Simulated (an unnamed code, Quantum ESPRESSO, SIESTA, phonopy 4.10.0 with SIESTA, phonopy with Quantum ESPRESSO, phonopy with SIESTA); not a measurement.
# MgTl (Pm-3m): converging finite-displacement phonons, part 2 of 2

Wanted: convergence of finite-displacement phonons of MgTl (Pm-3m).

Quantum ESPRESSO 7.5; DFT LDA, scalar-relativistic, plane waves, JTH PAW pseudopotentials (first level; the others are named where they enter).

So far, highest optical zone-centre mode (no LO-TO term) (cm⁻¹): step 5 (force constants by phonopy, Quantum ESPRESSO LDA (own cell)) 152; step 7 (from forces to phonons, k mesh 16×16×16) 167.

The database entry behind the starting cell differs from later determinations by our own check (0.1 to 0.3 % short, probably kX units), so it need not match the best structure at ambient conditions.

### 9. Forces on displaced atoms, k mesh 4×4×4

Level of this step: DFT LDA, numerical atomic orbitals (TZP), PseudoDojo norm-conserving pseudopotentials converted to PSML (SIESTA).

The input, forces.py:

```python
import os
import numpy as np
from ase.io import read, write
from ase.units import Rydberg
from ase.calculators.siesta import Siesta
from ase.calculators.siesta.parameters import Species
from glob import glob

def calculator(label):
    return Siesta(label='siesta', directory=label, command='mpirun -n 2 siesta < PREFIX.fdf > PREFIX.out', xc='PW92', basis_set='TZP',
                  energy_shift=0.002 * Rydberg, mesh_cutoff=800 * Rydberg, spin='non-polarized', pseudo_path=os.path.abspath('pseudo'), symlink_pseudos=True,
                  species=[Species(symbol=e, basis_set='TZP', pseudopotential=e + '.psml') for e in ['Mg', 'Tl']],
                  fdf_arguments={'kgrid.MonkhorstPack': ['4 0 0 0.0', '0 4 0 0.0', '0 0 4 0.0'], 'SCF.DM.Tolerance': 1e-6, 'MaxSCFIterations': 200, 'SCF.MustConverge': True,
                                 'ElectronicTemperature': '0.1 eV', 'SCF.Mixer.Weight': 0.2, 'SCF.Mixer.History': 8, 'Diag.ParallelOverK': True,
                                 'Grid.CellSampling': ['0.5 0.5 0.0', '0.5 0.0 0.5', '0.0 0.5 0.5']})

forces = []
for name in sorted(glob('POSCAR-*')):
    atoms = read(name, format='vasp')
    atoms.calc = calculator(name.replace('POSCAR', 'disp'))
    forces.append(atoms.get_forces())
    print(name, 'energy', round(atoms.get_potential_energy(), 6), 'eV  largest force', round(float(abs(forces[-1]).max()), 5), 'eV/A', flush=True)
np.save('forces.npy', np.array(forces))
```

The input, POSCAR:

```
Mg Tl
 1.0000000000000000
     3.5687546999999986    0.0000000000000000    0.0000000000000000
     0.0000000000000000    3.5687546999999986    0.0000000000000000
     0.0000000000000000    0.0000000000000000    3.5687546999999986
 Mg  Tl 
   1   1
Direct
  0.0000000000000000  0.0000000000000000  0.0000000000000000
  0.5000000000000000  0.5000000000000000  0.5000000000000000
```

The input, displace.py:

```python
import phonopy
from phonopy.interface.calculator import read_crystal_structure, write_supercells_with_displacements

cell, info = read_crystal_structure('POSCAR', interface_mode='vasp')
ph = phonopy.Phonopy(cell, supercell_matrix=[1, 1, 1], primitive_matrix='P')
ph.generate_displacements(distance=0.02)
write_supercells_with_displacements('vasp', ph.supercell, ph.supercells_with_displacements)
ph.save('phonopy_disp.yaml')
print(len(ph.supercells_with_displacements), 'displaced supercells of', len(ph.supercell), 'atoms')
```

The run is started by

```bash
> python displace.py
> python forces.py
```

The log of the run:

```text
POSCAR-001 energy -3263.47471 eV  largest force 0.04714 eV/A
POSCAR-002 energy -3263.474711 eV  largest force 0.0472 eV/A
```

The largest force component is 0.047 eV/Å.

### 10. From forces to phonons, k mesh 4×4×4

The input, phonons.py:

```python
import numpy as np
import phonopy

ph = phonopy.load('phonopy_disp.yaml', produce_fc=False, is_nac=False)
f = np.load('forces.npy')
ph.forces = f - f.mean(axis=1, keepdims=True)
ph.produce_force_constants()
ph.symmetrize_force_constants()
ph.run_qpoints([[0, 0, 0]])
print('THz', np.round(ph.qpoints.frequencies[0], 3))
ph.set_irreps([0, 0, 0], degeneracy_tolerance=0.05)
ph.show_irreps()
```

The run is started by

```bash
> python phonons.py
```

The log of the run:

```text
THz [0.   0.   0.   5.15 5.15 5.15]

-------------------------------
  Irreducible representations
-------------------------------
q-point: [0. 0. 0.]
Point group: m-3m
Point group at q-point: m-3m

Original rotation matrices:

     1         2         3         4         5         6
 --------  --------  --------  --------  --------  --------
  1  0  0  -1  0  0   0 -1  0   0  1  0  -1  0  0   1  0  0
  0  1  0   0 -1  0   1  0  0  -1  0  0   0 -1  0   0  1  0
  0  0  1   0  0 -1   0  0  1   0  0 -1   0  0  1   0  0 -1

     7         8         9        10        11        12
 --------  --------  --------  --------  --------  --------
[...]
13        14        15        16        17        18
 --------  --------  --------  --------  --------  --------
[...]
37        38        39        40        41        42
[...]
43        44        45        46        47        48
[...]
Transformation matrix:

 1.000  0.000  0.000
 0.000  1.000  0.000
 0.000  0.000  1.000

Rotation matrices after transformation matrix:

[...]
C4        S4       C4^2       sgh       C2        sgd
[...]
C4^2       sgh       C2        sgd       C3        S6
[...]
C2        sgd       C3        S6        C4        S4
[...]
C3        S6        C2        sgd       C3        S6
[...]
C4        S4        C3        S6        C4        S4
[...]
C3        S6        C2        sgd       C3        S6
 --------  --------  --------  --------  --------  --------
[...]
C2        sgd       C3        S6        C4        S4
 --------  --------  --------  --------  --------  --------
[...]
0  0 -1   0  0  1   0  0 -1   0  0  1   0  0 -1   0  0  1
  0 -1  0   0  1  0  -1  0  0   1  0  0   0  1  0   0 -1  0

Character table:

  1 (  -0.000): T1u
    ( 3,   0.0) ( 3, 180.0) ( 1,   0.0) ( 1, 180.0) ( 1, 180.0) ( 1,   0.0)
    ( 1,   0.0) ( 1, 180.0) ( 1, 180.0) ( 1,   0.0) ( 1, 180.0) ( 1,   0.0)
    ( 1, 180.0) ( 1,   0.0) ( 1, 180.0) ( 1,   0.0) ( 0,   0.0) ( 0,   0.0)
[...]
4 (   5.150): T1u
[...]
( 0,   0.0) ( 0,   0.0) ( 1, 180.0) ( 1,   0.0) ( 0,   0.0) ( 0,   0.0)
    ( 1, 180.0) ( 1,   0.0) ( 0,   0.0) ( 0,   0.0) ( 1,   0.0) ( 1, 180.0)
```

The highest optical mode goes from 152 cm⁻¹ in the first run to 172 cm⁻¹ in the same cell.

### 11. Side by side: Quantum ESPRESSO LDA JTH PAW 50 (own cell) and SIESTA LDA TZP, k 4x4x4

Numbers from this step:

```
root-mean-square difference : 19.59 cm⁻¹
largest difference          : 19.59 cm⁻¹
```

Optical modes, paired by symmetry label. Frequencies side by side, by row:

| q (reciprocal lattice) | mode | Quantum ESPRESSO LDA JTH PAW 50 (own cell) (cm⁻¹) | SIESTA LDA TZP, k 4x4x4 (cm⁻¹) |
| --- | --- | --- | --- |
| 0 0 0 | 4 | 152.2 | 171.8 |
| 0 0 0 | 5 | 152.2 | 171.8 |
| 0 0 0 | 6 | 152.2 | 171.8 |

The largest difference on the solved modes is 19.6 cm⁻¹, 13 % of the first level's highest frequency, on a mode that goes from 152 to 172 cm⁻¹.

### 12. Displaced cells, k mesh 6×6×6

Edit forces.py of step 9 so:

```diff
@@ -12,3 +12,3 @@
                   species=[Species(symbol=e, basis_set='TZP', pseudopotential=e + '.psml') for e in ['Mg', 'Tl']],
-                  fdf_arguments={'kgrid.MonkhorstPack': ['4 0 0 0.0', '0 4 0 0.0', '0 0 4 0.0'], 'SCF.DM.Tolerance': 1e-6, 'MaxSCFIterations': 200, 'SCF.MustConverge': True,
+                  fdf_arguments={'kgrid.MonkhorstPack': ['6 0 0 0.0', '0 6 0 0.0', '0 0 6 0.0'], 'SCF.DM.Tolerance': 1e-6, 'MaxSCFIterations': 200, 'SCF.MustConverge': True,
                                  'ElectronicTemperature': '0.1 eV', 'SCF.Mixer.Weight': 0.2, 'SCF.Mixer.History': 8, 'Diag.ParallelOverK': True,
```

POSCAR is that of step 9.

displace.py is that of step 9.

The run is started by

```bash
> python displace.py
> python forces.py
```

The log of the run:

```text
POSCAR-001 energy -3263.70026 eV  largest force 0.04442 eV/A
POSCAR-002 energy -3263.700261 eV  largest force 0.04451 eV/A
```

The largest force component is 0.045 eV/Å.

### 13. Force constants by phonopy, k mesh 6×6×6

phonons.py is that of step 10.

The run is started by

```bash
> python phonons.py
```

The log of the run:

```text
THz [-0. -0.  0.  5.  5.  5.]

-------------------------------
  Irreducible representations
-------------------------------
q-point: [0. 0. 0.]
Point group: m-3m
Point group at q-point: m-3m

Original rotation matrices:

     1         2         3         4         5         6
 --------  --------  --------  --------  --------  --------
  1  0  0  -1  0  0   0 -1  0   0  1  0  -1  0  0   1  0  0
  0  1  0   0 -1  0   1  0  0  -1  0  0   0 -1  0   0  1  0
  0  0  1   0  0 -1   0  0  1   0  0 -1   0  0  1   0  0 -1

     7         8         9        10        11        12
 --------  --------  --------  --------  --------  --------
[...]
13        14        15        16        17        18
 --------  --------  --------  --------  --------  --------
[...]
37        38        39        40        41        42
[...]
43        44        45        46        47        48
[...]
Transformation matrix:

 1.000  0.000  0.000
 0.000  1.000  0.000
 0.000  0.000  1.000

Rotation matrices after transformation matrix:

[...]
C4        S4       C4^2       sgh       C2        sgd
[...]
C4^2       sgh       C2        sgd       C3        S6
[...]
C2        sgd       C3        S6        C4        S4
[...]
C3        S6        C2        sgd       C3        S6
[...]
C4        S4        C3        S6        C4        S4
[...]
C3        S6        C2        sgd       C3        S6
 --------  --------  --------  --------  --------  --------
[...]
C2        sgd       C3        S6        C4        S4
 --------  --------  --------  --------  --------  --------
[...]
0  0 -1   0  0  1   0  0 -1   0  0  1   0  0 -1   0  0  1
  0 -1  0   0  1  0  -1  0  0   1  0  0   0  1  0   0 -1  0

Character table:

  1 (  -0.000): T1u
    ( 3,   0.0) ( 3, 180.0) ( 1,   0.0) ( 1, 180.0) ( 1, 180.0) ( 1,   0.0)
    ( 1,   0.0) ( 1, 180.0) ( 1, 180.0) ( 1,   0.0) ( 1, 180.0) ( 1,   0.0)
    ( 1, 180.0) ( 1,   0.0) ( 1, 180.0) ( 1,   0.0) ( 0,   0.0) ( 0,   0.0)
[...]
4 (   5.000): T1u
[...]
( 0,   0.0) ( 0,   0.0) ( 1, 180.0) ( 1,   0.0) ( 0,   0.0) ( 0,   0.0)
    ( 1, 180.0) ( 1,   0.0) ( 0,   0.0) ( 0,   0.0) ( 1,   0.0) ( 1, 180.0)
```

The highest optical mode goes from 152 cm⁻¹ in the first run to 167 cm⁻¹ in the same cell.

### 14. Side by side: Quantum ESPRESSO LDA JTH PAW 50 (own cell) and SIESTA LDA TZP, k 6x6x6

Worked out from the results:

- root-mean-square difference: 14.6 cm⁻¹
- largest difference: 14.6 cm⁻¹

Optical modes, paired by symmetry label. Frequencies side by side, by row:

| q (reciprocal lattice) | mode | Quantum ESPRESSO LDA JTH PAW 50 (own cell) (cm⁻¹) | SIESTA LDA TZP, k 6x6x6 (cm⁻¹) |
| --- | --- | --- | --- |
| 0 0 0 | 4 | 152.2 | 166.8 |
| 0 0 0 | 5 | 152.2 | 166.8 |
| 0 0 0 | 6 | 152.2 | 166.8 |

The largest difference on the solved modes is 14.6 cm⁻¹, 9.6 % of the first level's highest frequency, on a mode that goes from 152 to 167 cm⁻¹.

### 15. Displaced cells, k mesh 9×9×9

Edit forces.py of step 12 so:

```diff
@@ -12,3 +12,3 @@
                   species=[Species(symbol=e, basis_set='TZP', pseudopotential=e + '.psml') for e in ['Mg', 'Tl']],
-                  fdf_arguments={'kgrid.MonkhorstPack': ['6 0 0 0.0', '0 6 0 0.0', '0 0 6 0.0'], 'SCF.DM.Tolerance': 1e-6, 'MaxSCFIterations': 200, 'SCF.MustConverge': True,
+                  fdf_arguments={'kgrid.MonkhorstPack': ['9 0 0 0.0', '0 9 0 0.0', '0 0 9 0.0'], 'SCF.DM.Tolerance': 1e-6, 'MaxSCFIterations': 200, 'SCF.MustConverge': True,
                                  'ElectronicTemperature': '0.1 eV', 'SCF.Mixer.Weight': 0.2, 'SCF.Mixer.History': 8, 'Diag.ParallelOverK': True,
```

POSCAR is that of step 12.

displace.py is that of step 12.

The run is started by

```bash
> python displace.py
> python forces.py
```

The log of the run:

```text
POSCAR-001 energy -3263.687865 eV  largest force 0.04428 eV/A
POSCAR-002 energy -3263.687867 eV  largest force 0.04437 eV/A
```

The largest force component is 0.044 eV/Å.

### 16. Force constants by phonopy, k mesh 9×9×9

phonons.py is that of step 13.

The run is started by

```bash
> python phonons.py
```

The log of the run:

```text
THz [-0.     0.     0.     4.992  4.992  4.992]

-------------------------------
  Irreducible representations
-------------------------------
q-point: [0. 0. 0.]
Point group: m-3m
Point group at q-point: m-3m

Original rotation matrices:

     1         2         3         4         5         6
 --------  --------  --------  --------  --------  --------
  1  0  0  -1  0  0   0 -1  0   0  1  0  -1  0  0   1  0  0
  0  1  0   0 -1  0   1  0  0  -1  0  0   0 -1  0   0  1  0
  0  0  1   0  0 -1   0  0  1   0  0 -1   0  0  1   0  0 -1

     7         8         9        10        11        12
 --------  --------  --------  --------  --------  --------
[...]
13        14        15        16        17        18
 --------  --------  --------  --------  --------  --------
[...]
37        38        39        40        41        42
[...]
43        44        45        46        47        48
[...]
Transformation matrix:

 1.000  0.000  0.000
 0.000  1.000  0.000
 0.000  0.000  1.000

[...]
C4        S4       C4^2       sgh       C2        sgd
[...]
C4^2       sgh       C2        sgd       C3        S6
[...]
C2        sgd       C3        S6        C4        S4
[...]
C3        S6        C2        sgd       C3        S6
[...]
C4        S4        C3        S6        C4        S4
[...]
C3        S6        C2        sgd       C3        S6
 --------  --------  --------  --------  --------  --------
[...]
C2        sgd       C3        S6        C4        S4
 --------  --------  --------  --------  --------  --------
[...]
0  0 -1   0  0  1   0  0 -1   0  0  1   0  0 -1   0  0  1
  0 -1  0   0  1  0  -1  0  0   1  0  0   0  1  0   0 -1  0

Character table:

  1 (  -0.000): T1u
    ( 3,   0.0) ( 3, 180.0) ( 1,   0.0) ( 1, 180.0) ( 1, 180.0) ( 1,   0.0)
    ( 1,   0.0) ( 1, 180.0) ( 1, 180.0) ( 1,   0.0) ( 1, 180.0) ( 1,   0.0)
    ( 1, 180.0) ( 1,   0.0) ( 1, 180.0) ( 1,   0.0) ( 0,   0.0) ( 0,   0.0)
[...]
4 (   4.992): T1u
[...]
( 0,   0.0) ( 0,   0.0) ( 1, 180.0) ( 1,   0.0) ( 0,   0.0) ( 0,   0.0)
    ( 1, 180.0) ( 1,   0.0) ( 0,   0.0) ( 0,   0.0) ( 1,   0.0) ( 1, 180.0)
```

The highest optical mode goes from 152 cm⁻¹ in the first run to 167 cm⁻¹ in the same cell.

### 17. The two compared: Quantum ESPRESSO LDA JTH PAW 50 (own cell) and SIESTA LDA TZP, k 9x9x9

Numbers from this step:

```
root-mean-square difference : 14.33 cm⁻¹
largest difference          : 14.33 cm⁻¹
```

Optical modes, paired by symmetry label. Frequencies side by side, by row:

| q (reciprocal lattice) | mode | Quantum ESPRESSO LDA JTH PAW 50 (own cell) (cm⁻¹) | SIESTA LDA TZP, k 9x9x9 (cm⁻¹) |
| --- | --- | --- | --- |
| 0 0 0 | 4 | 152.2 | 166.5 |
| 0 0 0 | 5 | 152.2 | 166.5 |
| 0 0 0 | 6 | 152.2 | 166.5 |

The largest difference on the solved modes is 14.3 cm⁻¹, 9.4 % of the first level's highest frequency, on a mode that goes from 152 to 167 cm⁻¹.

### 18. Forces on displaced atoms, k mesh 12×12×12

Edit forces.py of step 15 so:

```diff
@@ -12,3 +12,3 @@
                   species=[Species(symbol=e, basis_set='TZP', pseudopotential=e + '.psml') for e in ['Mg', 'Tl']],
-                  fdf_arguments={'kgrid.MonkhorstPack': ['9 0 0 0.0', '0 9 0 0.0', '0 0 9 0.0'], 'SCF.DM.Tolerance': 1e-6, 'MaxSCFIterations': 200, 'SCF.MustConverge': True,
+                  fdf_arguments={'kgrid.MonkhorstPack': ['12 0 0 0.0', '0 12 0 0.0', '0 0 12 0.0'], 'SCF.DM.Tolerance': 1e-6, 'MaxSCFIterations': 200, 'SCF.MustConverge': True,
                                  'ElectronicTemperature': '0.1 eV', 'SCF.Mixer.Weight': 0.2, 'SCF.Mixer.History': 8, 'Diag.ParallelOverK': True,
```

POSCAR is that of step 15.

displace.py is that of step 15.

The run is started by

```bash
> python displace.py
> python forces.py
```

The log of the run:

```text
POSCAR-001 energy -3263.684925 eV  largest force 0.04425 eV/A
POSCAR-002 energy -3263.684926 eV  largest force 0.04435 eV/A
```

The largest force component is 0.044 eV/Å.

### 19. From forces to phonons, k mesh 12×12×12

phonons.py is that of step 16.

The run is started by

```bash
> python phonons.py
```

The log of the run:

```text
THz [-0.   -0.    0.    4.99  4.99  4.99]

-------------------------------
  Irreducible representations
-------------------------------
q-point: [0. 0. 0.]
Point group: m-3m
Point group at q-point: m-3m

Original rotation matrices:

     1         2         3         4         5         6
 --------  --------  --------  --------  --------  --------
  1  0  0  -1  0  0   0 -1  0   0  1  0  -1  0  0   1  0  0
  0  1  0   0 -1  0   1  0  0  -1  0  0   0 -1  0   0  1  0
  0  0  1   0  0 -1   0  0  1   0  0 -1   0  0  1   0  0 -1

     7         8         9        10        11        12
 --------  --------  --------  --------  --------  --------
[...]
13        14        15        16        17        18
 --------  --------  --------  --------  --------  --------
[...]
37        38        39        40        41        42
[...]
43        44        45        46        47        48
[...]
Transformation matrix:

 1.000  0.000  0.000
 0.000  1.000  0.000
 0.000  0.000  1.000

Rotation matrices after transformation matrix:

[...]
C4        S4       C4^2       sgh       C2        sgd
[...]
C4^2       sgh       C2        sgd       C3        S6
[...]
C2        sgd       C3        S6        C4        S4
[...]
C3        S6        C2        sgd       C3        S6
[...]
C4        S4        C3        S6        C4        S4
[...]
C3        S6        C2        sgd       C3        S6
 --------  --------  --------  --------  --------  --------
[...]
C2        sgd       C3        S6        C4        S4
 --------  --------  --------  --------  --------  --------
[...]
0  0 -1   0  0  1   0  0 -1   0  0  1   0  0 -1   0  0  1
  0 -1  0   0  1  0  -1  0  0   1  0  0   0  1  0   0 -1  0

Character table:

  1 (  -0.000): T1u
    ( 3,   0.0) ( 3, 180.0) ( 1,   0.0) ( 1, 180.0) ( 1, 180.0) ( 1,   0.0)
    ( 1,   0.0) ( 1, 180.0) ( 1, 180.0) ( 1,   0.0) ( 1, 180.0) ( 1,   0.0)
    ( 1, 180.0) ( 1,   0.0) ( 1, 180.0) ( 1,   0.0) ( 0,   0.0) ( 0,   0.0)
[...]
4 (   4.990): T1u
[...]
( 0,   0.0) ( 0,   0.0) ( 1, 180.0) ( 1,   0.0) ( 0,   0.0) ( 0,   0.0)
    ( 1, 180.0) ( 1,   0.0) ( 0,   0.0) ( 0,   0.0) ( 1,   0.0) ( 1, 180.0)
```

The highest optical mode goes from 152 cm⁻¹ in the first run to 166 cm⁻¹ in the same cell.

### 20. Side by side: Quantum ESPRESSO LDA JTH PAW 50 (own cell) and SIESTA LDA TZP, k 12x12x12

Worked out from the results:

```yaml
root_mean_square_difference: 14.28 cm⁻¹
largest_difference: 14.28 cm⁻¹
```

Optical modes, paired by symmetry label. Frequencies side by side, by row:

| q (reciprocal lattice) | mode | Quantum ESPRESSO LDA JTH PAW 50 (own cell) (cm⁻¹) | SIESTA LDA TZP, k 12x12x12 (cm⁻¹) |
| --- | --- | --- | --- |
| 0 0 0 | 4 | 152.2 | 166.5 |
| 0 0 0 | 5 | 152.2 | 166.5 |
| 0 0 0 | 6 | 152.2 | 166.5 |

The largest difference on the solved modes is 14.3 cm⁻¹, 9.4 % of the first level's highest frequency, on a mode that goes from 152 to 166 cm⁻¹.

### 21. All levels side by side

Results are set side by side.

Optical modes at the zone centre, no LO-TO term. Levels:

| level | volume (Å³/atom) | highest (cm⁻¹) | median (cm⁻¹) | lowest optical (cm⁻¹) | imaginary modes |
| --- | --- | --- | --- | --- | --- |
| Quantum ESPRESSO LDA JTH PAW 50 (own cell) | 22.73 | 152.2 | 152.2 | 152.2 | 0 |
| SIESTA LDA TZP, k 16x16x16 | 22.73 | 166.7 | 166.7 | 166.7 | 0 |
| SIESTA LDA TZP, k 4x4x4 | 22.73 | 171.8 | 171.8 | 171.8 | 0 |
| SIESTA LDA TZP, k 6x6x6 | 22.73 | 166.8 | 166.8 | 166.8 | 0 |
| SIESTA LDA TZP, k 9x9x9 | 22.73 | 166.5 | 166.5 | 166.5 | 0 |
| SIESTA LDA TZP, k 12x12x12 | 22.73 | 166.5 | 166.5 | 166.5 | 0 |

The highest mode spans 152.2 to 171.8 cm⁻¹ over the rows.

### 22. Results

```json
{
  "space group after relaxation": "Pm-3m",
  "highest and lowest optical mode, Quantum ESPRESSO LDA JTH PAW 50 (own cell)": "152 and 152 cm⁻¹",
  "highest and lowest optical mode, SIESTA LDA TZP, k 16x16x16": "167 and 167 cm⁻¹",
  "highest and lowest optical mode, SIESTA LDA TZP, k 4x4x4": "172 and 172 cm⁻¹",
  "highest and lowest optical mode, SIESTA LDA TZP, k 6x6x6": "167 and 167 cm⁻¹",
  "highest and lowest optical mode, SIESTA LDA TZP, k 9x9x9": "166 and 166 cm⁻¹",
  "highest and lowest optical mode, SIESTA LDA TZP, k 12x12x12": "166 and 166 cm⁻¹",
  "highest optical zone-centre mode (no LO-TO term) (first level)": "152.2 cm⁻¹"
}
```

Beside k 16x16x16, k 6x6x6, k 9x9x9 and k 12x12x12 hold all modes within the tolerance of 2 cm⁻¹, while k 4x4x4 moves one by 5.1 cm⁻¹. Against the plane-wave reference k 16x16x16 misses by 9.5 % of its highest frequency (root mean square), an offset that the series doesn't resolve (program, basis, potentials). With Quantum ESPRESSO LDA the optical modes of MgTl at the zone centre lie at 152 cm⁻¹, so it is stable at Γ. No row of the table has an imaginary mode at the zone centre; other wavevectors were not solved. All members share one cell. These are harmonic frequencies at zero temperature: anharmonic shifts and linewidths and thermal expansion are left out. Spin-orbit coupling is left out, which can matter for the heavy elements here. In a metal the frequencies hang on the k mesh and the smearing, most of all near Kohn anomalies. The runs are without spin polarisation, although the cell has an odd electron count or an open d or f shell, so a magnetic state was not tested. The unnamed code's run uses PAW files made for PBE under another functional. The electrons are smeared by 0.1 eV in the forces, which acts like an electron temperature; in a metal or semimetal, modes can move by several per cent with it and with the k mesh.

[Host names and launcher messages were left out of these logs when they were recorded.]

[Logs are printed without paths, hosts, clocks, repeated set-up lines and the standing remarks that a program may print on its own settings, such as how far it seeks lower states.]

[Hosts, paths, dates, database ids (printed as entryN), source tags and the programs' standing remarks are cut or masked in the printed files.]
